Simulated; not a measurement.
# SnS2 (Berndtite-2T, P-3m1): optical mode 3 A1g against strain, fitted and tested on a withheld row

The database entry behind the starting cell differs from later determinations by our own check (c about 0.5 % short), so it need not match the best structure at ambient conditions.

System: SnS2 (Berndtite-2T, P-3m1), 2 S and 1 Sn in the cell. From the study “SnS2 (Berndtite-2T, P-3m1) under uniaxial strain along c”.

Method: DFT PBE+D3(BJ), scalar-relativistic, plane waves, PAW; PAW set soft_1. Settings shared by all rows: cutoff 420 eV. With the field response the log warns that the k mesh is coarse for the force constants too, so the frequencies are to be taken as unconverged. These are harmonic frequencies at zero temperature: anharmonic shifts, linewidths and thermal expansion are left out. Spin-orbit coupling is left out, which can matter for the heavy elements here. Only the zone centre was solved, so an instability at another wavevector cannot show here.

Without the LO-TO term; optical modes are counted from below at rest and tracked from member to member by their patterns, and modes that stay within 0.3 cm⁻¹ of each other stand once; labels, where given, are those at rest; the edges not held and the atoms are relaxed in each cell.

Results; the value marked ? is withheld:

```csv
strain (%),optical mode 3 A1g (cm⁻¹)
-4,307.96
-3,307.80
-2,307.58
-1,307.30
0,306.96
1,306.61
2,306.25
3,305.88
4,?
```

In doubt: the program warns that the response may not be converged on this k-mesh (in some of the runs), which bears on the force constants and all frequencies.

**Question.** What optical mode 3 A1g should the row at strain = 4 % hold? Fit a suitable law to the other rows.

**Law.** A mode that keeps its pattern shifts smoothly with strain, linearly at first; a cubic holds the slope and its change. In symbols, ω = c0 + c1 x + c2 x² + c3 x³, x in %, with optical mode 3 A1g in cm⁻¹.

**Fit.** Least squares on 8 rows gives c0 = 306.966, c1 = -0.34325, c2 = -0.013712 and c3 = 0.0025253.

```csv
strain (%),computed,fit,computed − fit
-4,307.96,307.958,0.002
-3,307.80,307.804,-0.004
-2,307.58,307.577,0.003
-1,307.30,307.293,0.007
0,306.96,306.966,-0.006
1,306.61,306.612,-0.002
2,306.25,306.245,0.005
3,305.88,305.881,-0.001
```

At zero strain the mode shifts by -0.343 cm⁻¹, or -0.112 %, for each percent of strain.

**Prediction.** At strain = 4 % the law predicts 305.535 cm⁻¹. The computed value is 305.52 cm⁻¹, 0.015 below the prediction (under 0.1 % of it). The row lies beyond the fitted rows, so this is an extrapolation. The miss is 3.6 times the rms residual of the fit, 0.004.

Measured cost of this study's runs, whether or not they are used above (PBE+D3(BJ), SnS2, 3 atoms, cutoff 420 eV), all on 4 threads of Arm Neoverse V2, shared host:

| run | k-mesh | runs | wall time |
| --- | --- | --- | --- |
| cell relaxation | 9×9×6 | 1 | 5.4 s |
| cell relaxation | 12×12×8 | 9 | 5 to 26 s each |
| DFPT phonons | 12×12×8 | 9 | 1.8 to 2.2 min each |

[Logs are printed without paths, hosts, clocks, repeated set-up lines and the standing remarks that a program may print on its own settings, such as how far it seeks lower states.]

[Hosts, paths, dates, database ids (printed as entryN), source tags and the programs' standing remarks are cut or masked in the printed files.]
